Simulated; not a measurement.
## The valence band of NaClO4 as photoemission sees it

Wanted: projected DOS of NaClO4, weighted into photoemission and X-ray emission spectra, at several levels of theory.

Main program and level: unnamed code; DFT, PBEsol, plane-wave PAW, default files, scalar-relativistic, in the first sound run; inputs show where later runs differ.

Report form: the programs' logs are mostly left out.

## (1) The structure

The structure is tetragonal, space group I-42m (No. 121). Conventional cell: a = 4.925 Å, b = 4.925 Å, c = 6.306 Å, α = 90.00°, β = 90.00°, γ = 90.00°. Nearest to Cl lie 4 O at 1.44 Å. Nearest to Na lie 8 O at 2.46 to 2.59 Å. Nearest to O lie 1 Cl at 1.44 Å and 2 Na at 2.46 to 2.59 Å. Farther neighbours and most contacts between anions are not listed.

## (2) The base run

The base run gives the projected DOS, from which the spectra are built. The DOS is taken on a denser mesh than the density.

input.yaml reads:

```yaml
crystal:
  lattice:
    - [-2.4627043181, 2.4627043181, 3.1530216]
    - [2.4627043181, -2.4627043181, 3.1530216]
    - [2.4627043181, 2.4627043181, -3.1530216]
  atoms:
    - { symbol: Cl, position: [0.0, 0.0, 0.0] }
    - { symbol: Na, position: [0.5, 0.5, 0.0] }
    - { symbol: O, position: [0.69785418, 0.69785418, 0.66335737] }
    - { symbol: O, position: [0.30214582, 0.96550319, 0.0] }
    - { symbol: O, position: [0.96550319, 0.30214582, 0.0] }
    - { symbol: O, position: [0.03449681, 0.03449681, 0.33664263] }
kpoints:
  mp_grid: { grid: [8, 8, 8] }
  band_path:
    path:
      - [[0.0, 0.0, 0.0], [0.0, 0.0, 0.5], [0.25, 0.25, 0.25], [0.0, 0.5, 0.0], [0.0, 0.0, 0.0], [0.5, 0.5, -0.5], [0.402514, 0.597486, -0.402514]]
      - [[-0.402514, 0.402514, 0.402514], [0.0, 0.0, 0.0]]
      - [[0.0, 0.0, 0.5], [-0.305029, 0.305029, 0.5]]
      - [[0.5, 0.5, -0.305029], [0.5, 0.5, -0.5]]
    npoints: 10
scf:
  occupations: { method: fermi_dirac, width: 0.02 }
  n_extra_bands: 16
hamiltonian:
  xc: pbesol
  pseudopotentials: { kind: paw }
output:
  forces: true
  stress: true
  dos:
    projected: true
    de: 0.05
    e_range: [-30, 12]
    nscf_kmesh: { grid: [12, 12, 12] }
  fatbands: true
```

Run with:

```console
dft run input.yaml --threads 2 --pin off --max-ram 4096MiB --backend cpu --events-out ev --progress --plain --runs-dir out
```

Elapsed: 34 s, on 2 threads of Arm Neoverse V2, shared host; peak memory 0.46 GiB; 68 s of CPU time.

This step gave:

```
free energy                                    : -4773.7515 eV
Fermi energy                                   : 5.436 eV
symmetry operations                            : 8
pressure                                       : 3.456 GPa
gap on the k-mesh                              : 5.793 eV
zero of energy                                 : valence-band maximum
share of occupied states in no projected shell : 0.0163 of the occupied states in the window
gap on the path                                : 5.793 eV
least direct gap on the path                   : 6.670 eV
valence top on path                            : 0 eV
```

Electronic bands along the path, in eV, zero at the valence-band maximum; v1 is the highest filled band, c1 the lowest empty one:

| point | v4 | v3 | v2 | v1 | c1 |
| --- | --- | --- | --- | --- | --- |
| Γ | -2.26 | -1.01 | -0.88 | -0.88 | 5.79 |
| halfway | -2.40 | -0.76 | -0.68 | -0.66 | 6.75 |
| X | -2.53 | -0.55 | -0.50 | -0.32 | 7.39 |
| halfway | -2.64 | -0.56 | -0.53 | -0.32 | 7.35 |
| P | -2.90 | -0.56 | -0.56 | -0.33 | 7.40 |
| halfway | -2.48 | -0.74 | -0.55 | -0.26 | 7.33 |
| N | -2.30 | -0.89 | -0.54 | -0.24 | 7.40 |
| halfway | -2.28 | -0.90 | -0.71 | -0.58 | 6.63 |
| Γ | -2.26 | -1.01 | -0.88 | -0.88 | 5.79 |
| halfway | -2.69 | -0.62 | -0.62 | -0.44 | 7.07 |
| M | -3.17 | -0.33 | -0.33 | 0.00 | 7.57 |
| halfway | -3.12 | -0.35 | -0.34 | -0.01 | 7.55 |
| S | -3.02 | -0.40 | -0.36 | -0.06 | 7.52 |
| jump to S0 | -3.02 | -0.40 | -0.36 | -0.06 | 7.52 |
| halfway | -2.56 | -0.73 | -0.63 | -0.57 | 7.03 |
| Γ | -2.26 | -1.01 | -0.88 | -0.88 | 5.79 |
| jump to X | -2.53 | -0.55 | -0.50 | -0.32 | 7.39 |
| halfway | -2.57 | -0.50 | -0.48 | -0.25 | 7.46 |
| R | -2.83 | -0.41 | -0.40 | -0.11 | 7.46 |
| jump to G | -2.83 | -0.41 | -0.40 | -0.11 | 7.46 |
| halfway | -3.06 | -0.36 | -0.35 | -0.03 | 7.52 |
| M | -3.17 | -0.33 | -0.33 | 0.00 | 7.57 |

Of the projections kept (Cl s, Cl p, Na s, O s, O p, not projected), the largest for each band there; the rest of the weight can lie on other orbitals:

| point | v4 | v3 | v2 | v1 | c1 |
| --- | --- | --- | --- | --- | --- |
| Γ | O p 0.94 | O p 1.00 | O p 0.99 | O p 0.99 | Na s 0.49 |
| X | O p 0.94 | O p 0.99 | O p 0.99 | O p 1.00 | O p 0.33 |
| P | O p 0.91 | O p 0.99 | O p 0.99 | O p 1.00 | O p 0.51 |
| N | O p 0.93 | O p 0.99 | O p 0.99 | O p 0.99 | O p 0.40 |
| Γ | O p 0.94 | O p 1.00 | O p 0.99 | O p 0.99 | Na s 0.49 |
| M | O p 0.93 | O p 0.99 | O p 0.99 | O p 1.00 | Cl p 0.40 |

The DOS has structure finer than the step of the table below, so its rows give means over 1 eV, whole bins alone (the curve runs from -27.1 to 14.8 eV). Peaks (eV: height): total -26.4: 18.7, -20.6: 32.5, -19.9: 39.5, 7.7: 22.5; O 2p -3.5: 9.59, -3.0: 8.10, -0.6: 14.4, 7.7: 9.33; O 2s -26.4: 6.00, -19.9: 23.7, -9.6: 3.64, -7.4: 3.29; Cl 3p -19.9: 11.0, -7.4: 2.49, 7.7: 6.91; Na 3p* 7.7: 3.54, 12.3: 2.12, 13.6: 4.22, 14.7: 4.44.

* holds the states left over by the projection beside any projected weight of its own. Table of DOS by E, zero at the valence-band maximum; means over each step; 7 of 8 lines; values in states/eV/cell:

| E (eV) | total | O 2p | O 2s | Cl 3p | Na 3p* | Cl 3s | Na 3s |
| --- | --- | --- | --- | --- | --- | --- | --- |
| -26 | 1.96 | 0.313 | 0.625 | 8.4e-5 | 0 | 0.966 | 0.0322 |
| -25 | 0 | 0 | 0 | 0 | 0 | 0 | 0 |
| -24 | 0 | 0 | 0 | 0 | 0 | 0 | 0 |
| -23 | 0 | 0 | 0 | 0 | 0 | 0 | 0 |
| -22 | 0 | 0 | 0 | 0 | 0 | 0 | 0 |
| -21 | 5.39 | 0.0203 | 0.200 | 0.0949 | 0 | 6.6e-4 | 0.00158 |
| -20 | 6.61 | 0.380 | 3.54 | 1.66 | 0 | 2.8e-4 | 0.0237 |
| -19 | 0 | 0 | 0 | 0 | 0 | 0 | 0 |
| -18 | 0 | 0 | 0 | 0 | 0 | 0 | 0 |
| -17 | 0 | 0 | 0 | 0 | 0 | 0 | 0 |
| -16 | 0 | 0 | 0 | 0 | 0 | 0 | 0 |
| -15 | 0 | 0 | 0 | 0 | 0 | 0 | 0 |
| -14 | 0 | 0 | 0 | 0 | 0 | 0 | 0 |
| -13 | 0 | 0 | 0 | 0 | 0 | 0 | 0 |
| -12 | 0 | 0 | 0 | 0 | 0 | 0 | 0 |
| -11 | 0 | 0 | 0 | 0 | 0 | 0 | 0 |
| -10 | 1.69 | 0.444 | 0.957 | 0.00277 | 0.0154 | 0.205 | 0.0701 |
| -9 | 0.305 | 0.0773 | 0.187 | 3.4e-4 | 0.00326 | 0.0350 | 0.00256 |
| -8 | 0.241 | 0.123 | 0.0645 | 0.0503 | 0.00366 | 2.9e-5 | 2.3e-4 |
| -7 | 5.76 | 2.87 | 1.59 | 1.17 | 0.0878 | 0.00168 | 0.0427 |
| -6 | 0 | 0 | 0 | 0 | 0 | 0 | 0 |
| -5 | 0 | 0 | 0 | 0 | 0 | 0 | 0 |
| -4 | 1.85 | 1.70 | 0.00681 | 0.0175 | 0.0874 | 3.1e-4 | 0.0464 |
| -3 | 6.90 | 6.40 | 0.0385 | 0.0805 | 0.341 | 0.00204 | 0.0356 |
| -2 | 1.25 | 1.16 | 0.0116 | 0.0128 | 0.0588 | 2.2e-4 | 8.9e-4 |
| -1 | 3.53 | 3.50 | 0.00158 | 0.00168 | 0.0226 | 2.0e-4 | 0.00360 |
| 0 | 2.47 | 2.45 | 8.4e-4 | 9.6e-4 | 0.0131 | 5.9e-5 | 0.00169 |
| 1 | 0 | 0 | 0 | 0 | 0 | 0 | 0 |
| 2 | 0 | 0 | 0 | 0 | 0 | 0 | 0 |
| 3 | 0 | 0 | 0 | 0 | 0 | 0 | 0 |
| 4 | 0 | 0 | 0 | 0 | 0 | 0 | 0 |
| 5 | 0 | 0 | 0 | 0 | 0 | 0 | 0 |
| 6 | 0.119 | 0.0229 | 0.0263 | 2.6e-4 | 0.00141 | 0.0149 | 0.0536 |
| 7 | 1.76 | 0.649 | 0.157 | 0.195 | 0.181 | 0.323 | 0.255 |
| 8 | 6.12 | 2.47 | 0.308 | 2.04 | 0.958 | 0.258 | 0.0829 |
| 9 | 0.774 | 0.202 | 0.0265 | 0.0194 | 0.0609 | 0.0962 | 0.368 |
| 10 | 1.28 | 0.147 | 0.0445 | 0.0434 | 0.233 | 0.0223 | 0.794 |
| 11 | 1.61 | 0.0476 | 0.0108 | 0.0596 | 1.41 | 0.00298 | 0.0717 |
| 12 | 1.86 | 0.0311 | 0.00692 | 0.0529 | 1.75 | 0.00248 | 0.0221 |
| 13 | 2.04 | 0.0339 | 0.00490 | 0.0273 | 1.95 | 0.00877 | 0.0146 |
| 14 | 2.56 | 0.0543 | 0.00580 | 0.0341 | 2.44 | 0.0114 | 0.0193 |

Simulated valence spectra by photon energy, shown to 13 eV, since a deeper line would dwarf them at some energies; the 100 % can be that line's tail at the edge; this run's widths, added to any smearing of the DOS itself: Gaussian 0.45 eV, Lorentzian 0.1 eV plus 0.03 an eV of depth. The intensity by binding energy, zero at the valence-band maximum; values in % of the maximum within 13 eV:

| binding energy (eV) | 150 eV | 1486.7 eV | 8047.8 eV |
| --- | --- | --- | --- |
| -1.0 | 1.15 | 0.419 | 0.290 |
| -0.5 | 2.54 | 0.720 | 0.379 |
| 0.0 | 25.6 | 5.45 | 1.51 |
| 0.5 | 97.4 | 20.2 | 5.06 |
| 1.0 | 34.1 | 7.28 | 2.03 |
| 1.5 | 5.02 | 1.40 | 0.701 |
| 2.0 | 13.2 | 3.48 | 1.56 |
| 2.5 | 64.2 | 16.0 | 6.26 |
| 3.0 | 81.4 | 19.6 | 7.14 |
| 3.5 | 71.8 | 17.3 | 6.42 |
| 4.0 | 20.3 | 5.43 | 2.54 |
| 4.5 | 4.26 | 1.87 | 1.44 |
| 5.0 | 2.73 | 1.88 | 1.75 |
| 5.5 | 2.95 | 2.67 | 2.66 |
| 6.0 | 4.96 | 5.26 | 5.32 |
| 6.5 | 19.4 | 22.0 | 22.1 |
| 7.0 | 76.9 | 88.1 | 88.2 |
| 7.5 | 60.2 | 68.8 | 68.9 |
| 8.0 | 11.6 | 13.7 | 14.4 |
| 8.5 | 5.33 | 7.38 | 9.00 |
| 9.0 | 9.05 | 16.0 | 22.4 |
| 9.5 | 31.9 | 61.6 | 89.4 |
| 10.0 | 20.0 | 38.5 | 56.4 |
| 10.5 | 4.73 | 8.36 | 11.9 |
| 11.0 | 2.20 | 3.39 | 4.56 |
| 11.5 | 1.56 | 2.13 | 2.70 |
| 12.0 | 1.32 | 1.63 | 1.96 |
| 12.5 | 1.24 | 1.41 | 1.62 |

Maxima picked by a test of local sharpness, so broad peaks and shoulders can be missing; peaks within 0.45 eV of a curve's cut are left out. Valence peaks, by row:

| photon energy (eV) | binding energy (eV) | height (% of the maximum within 13 eV) | main shell | its share (%) |
| --- | --- | --- | --- | --- |
| 150 | 26.39 | 19.53 | O 2s | 44.61 |
| 150 | 20.59 | 233.4 | Na 2p | 88.05 |
| 150 | 9.638 | 35.11 | O 2s | 69.56 |
| 150 | 7.188 | 87.41 | O 2p | 44.89 |
| 150 | 3.038 | 81.59 | O 2p | 97.41 |
| 150 | 0.5378 | 100 | O 2p | 99.64 |
| 1487 | 26.39 | 56.68 | Cl 3s | 65.29 |
| 1487 | 19.99 | 175.4 | O 2s | 68.14 |
| 1487 | 9.638 | 68.18 | O 2s | 76.17 |
| 1487 | 7.188 | 100 | O 2s | 71.37 |
| 1487 | 3.038 | 19.6 | O 2p | 82.09 |
| 1487 | 0.5378 | 20.74 | O 2p | 97.28 |
| 8048 | 26.39 | 115.8 | Cl 3s | 80.23 |
| 8048 | 19.94 | 168.3 | O 2s | 87.16 |
| 8048 | 9.638 | 99.25 | O 2s | 63.43 |
| 8048 | 7.188 | 100 | O 2s | 86.53 |
| 8048 | 0.5378 | 5.193 | O 2p | 87.59 |

The intensity has structure finer than the step of the table below, so its rows give means over 1 eV, whole bins alone (the curve runs from -27.1 to 1.44 eV). Peaks (eV: height): Cl K-beta -20.0: 99.7, -7.2: 87.9; Cl K-beta, E along x -19.9: 100, -7.2: 87.6; Cl K-beta, E along y -19.9: 100, -7.2: 87.6; Cl K-beta, E along z -20.0: 99.6, -7.3: 89.7; Cl L2,3 -26.4: 99.5, -9.7: 39.9.

Shapes are the site's partial DOS without matrix elements, which overweights lines from ligand s bands. The intensity by emission energy less the core level's binding energy, zero at the valence-band maximum; means over each step; 7 of 9 lines; values in % of the unpolarised maximum:

| emission energy less the core level's binding energy (eV) | Cl K-beta | Cl K-beta, E along x | Cl K-beta, E along y | Cl K-beta, E along z | Cl L2,3 | O K | O K, E along x |
| --- | --- | --- | --- | --- | --- | --- | --- |
| -26 | 1.20 | 1.17 | 1.17 | 1.25 | 62.8 | 1.77 | 1.76 |
| -25 | 1.70 | 1.66 | 1.66 | 1.79 | 11.2 | 0.387 | 0.384 |
| -24 | 2.62 | 2.54 | 2.54 | 2.78 | 3.72 | 0.179 | 0.177 |
| -23 | 4.59 | 4.42 | 4.42 | 4.94 | 1.84 | 0.156 | 0.155 |
| -22 | 10.1 | 9.59 | 9.59 | 11.3 | 1.11 | 0.232 | 0.230 |
| -21 | 33.5 | 31.1 | 31.1 | 38.2 | 0.790 | 0.779 | 0.777 |
| -20 | 86.1 | 85.8 | 85.8 | 86.8 | 0.582 | 2.98 | 2.94 |
| -19 | 37.2 | 38.8 | 38.8 | 33.9 | 0.415 | 0.874 | 0.847 |
| -18 | 10.8 | 11.0 | 11.0 | 10.2 | 0.330 | 0.241 | 0.236 |
| -17 | 4.91 | 4.98 | 4.98 | 4.75 | 0.278 | 0.148 | 0.146 |
| -16 | 2.89 | 2.92 | 2.92 | 2.83 | 0.248 | 0.128 | 0.127 |
| -15 | 2.01 | 2.03 | 2.03 | 1.99 | 0.238 | 0.132 | 0.131 |
| -14 | 1.60 | 1.61 | 1.61 | 1.59 | 0.254 | 0.152 | 0.151 |
| -13 | 1.46 | 1.47 | 1.47 | 1.45 | 0.318 | 0.196 | 0.194 |
| -12 | 1.54 | 1.55 | 1.55 | 1.53 | 0.526 | 0.289 | 0.287 |
| -11 | 1.95 | 1.95 | 1.95 | 1.94 | 1.62 | 0.609 | 0.603 |
| -10 | 3.17 | 3.17 | 3.17 | 3.15 | 21.3 | 4.30 | 4.24 |
| -9 | 6.89 | 6.85 | 6.85 | 6.98 | 10.4 | 3.02 | 3.02 |
| -8 | 32.0 | 31.3 | 31.3 | 33.4 | 1.000 | 7.78 | 7.93 |
| -7 | 70.8 | 72.0 | 72.0 | 68.5 | 0.567 | 27.1 | 26.8 |
| -6 | 16.8 | 17.9 | 17.9 | 14.7 | 0.231 | 3.27 | 3.11 |
| -5 | 5.06 | 5.26 | 5.26 | 4.67 | 0.154 | 2.44 | 2.31 |
| -4 | 4.77 | 4.98 | 4.98 | 4.34 | 0.173 | 25.4 | 22.1 |
| -3 | 7.33 | 7.91 | 7.91 | 6.15 | 0.344 | 72.0 | 75.5 |
| -2 | 3.30 | 3.63 | 3.63 | 2.64 | 0.127 | 20.5 | 20.9 |
| -1 | 1.22 | 1.30 | 1.30 | 1.06 | 0.0905 | 42.0 | 38.7 |
| 0 | 0.785 | 0.836 | 0.836 | 0.681 | 0.0675 | 34.5 | 37.9 |

Shapes are the site's partial DOS without matrix elements, which overweights lines from ligand s bands. Emission peaks, by row:

| line | energy (eV) | height (%) |
| --- | --- | --- |
| Cl K-beta | -19.94 | 100 |
| Cl K-beta | -7.188 | 88.11 |
| Cl K-beta | -2.988 | 7.688 |
| Cl K-beta, E along x | -19.89 | 100.6 |
| Cl K-beta, E along x | -7.138 | 87.71 |
| Cl K-beta, E along x | -2.888 | 8.426 |
| Cl K-beta, E along y | -19.89 | 100.6 |
| Cl K-beta, E along y | -7.138 | 87.71 |
| Cl K-beta, E along y | -2.888 | 8.426 |
| Cl K-beta, E along z | -19.99 | 100 |
| Cl K-beta, E along z | -7.238 | 90.05 |
| Cl K-beta, E along z | -3.238 | 6.904 |
| Cl L2,3 | -26.39 | 100 |
| Cl L2,3 | -9.638 | 40.18 |
| O K | -9.638 | 7.59 |
| O K | -7.188 | 38.35 |
| O K | -3.338 | 74.41 |
| O K | -2.988 | 75.61 |
| O K | -0.5378 | 100 |
| O K, E along x | -9.638 | 7.528 |
| O K, E along x | -7.238 | 39.19 |
| O K, E along x | -2.938 | 85.16 |
| O K, E along x | -0.5378 | 92.54 |
| O K, E along y | -9.638 | 7.528 |
| O K, E along y | -7.238 | 39.19 |
| O K, E along y | -2.938 | 85.16 |
| O K, E along y | -0.5378 | 92.54 |
| O K, E along z | -9.638 | 7.715 |
| O K, E along z | -7.138 | 37.44 |
| O K, E along z | -3.388 | 89.69 |
| O K, E along z | -2.538 | 53.22 |
| O K, E along z | -0.5878 | 118.1 |

Recipe: projected DOS times atomic cross section and asymmetry factor (unpolarised light, 60° from the beam), occupied states only, Fermi edge at 300 K, a Lorentzian width of 0.1 eV growing by 0.03 eV per eV of binding energy, and a resolution of 0.45 eV. Curves are cut 10 eV under the photon energy, above any shell that the free atom's threshold puts out of reach, or at the lower edge of the window: 27.1 eV at 150 eV, 27.1 eV at 1486.7 eV and 27.1 eV at 8047.8 eV. A star in tables and legends marks shells that hold the states left over by the projection (1.6 % of the filled ones), a stand-in for orbitals that the files don't project on. Matrix elements of the solid and inelastic losses aren't modelled, nor non-dipole terms, which matter above 3 keV.

Share of each shell in the spectrum's area (%), by photon energy:

| shell | 150 eV | 1486.7 eV | 8047.8 eV |
| --- | --- | --- | --- |
| Cl 3s | 1.6 | 10.3 | 25.2 |
| Cl 3p | 5.0 | 8.8 | 4.6 |
| Na 2p | 38.0 | 19.2 | 5.7 |
| O 2s | 19.9 | 52.6 | 62.3 |
| O 2p | 35.3 | 8.9 | 2.0 |

Cross sections used, in Mb an electron:

| shell | 150 eV | 1486.7 eV | 8047.8 eV |
| --- | --- | --- | --- |
| Cl 3s | 0.079 | 0.0012 | 2.0e-5 |
| Cl 3p | 0.088 | 3.8e-4 | 1.4e-6 |
| Na 2p | 0.35 | 4.4e-4 | 9.0e-7 |
| O 2s | 0.15 | 9.4e-4 | 7.3e-6 |
| O 2p | 0.098 | 6.3e-5 | 9.4e-8 |

At this lattice the functional leaves a pressure of 3.5 GPa, which widens the bands against the functional's own equilibrium.

(Part 1 of 3 ends here.)

[Logs are printed without paths, hosts, clocks, repeated set-up lines and the standing remarks that a program may print on its own settings, such as how far it seeks lower states.]

[Hosts, paths, dates, database ids (printed as entryN), source tags and the programs' standing remarks are cut or masked in the printed files.]

[Maps of the electrostatic potential energy from the program leave out the sawtooth potential of an applied field or a dipole correction, so their vacuum need not be flat; work functions include it.]

[Peak lists hold at most the 14 tallest peaks of each spectrum; further lines can be left out.]
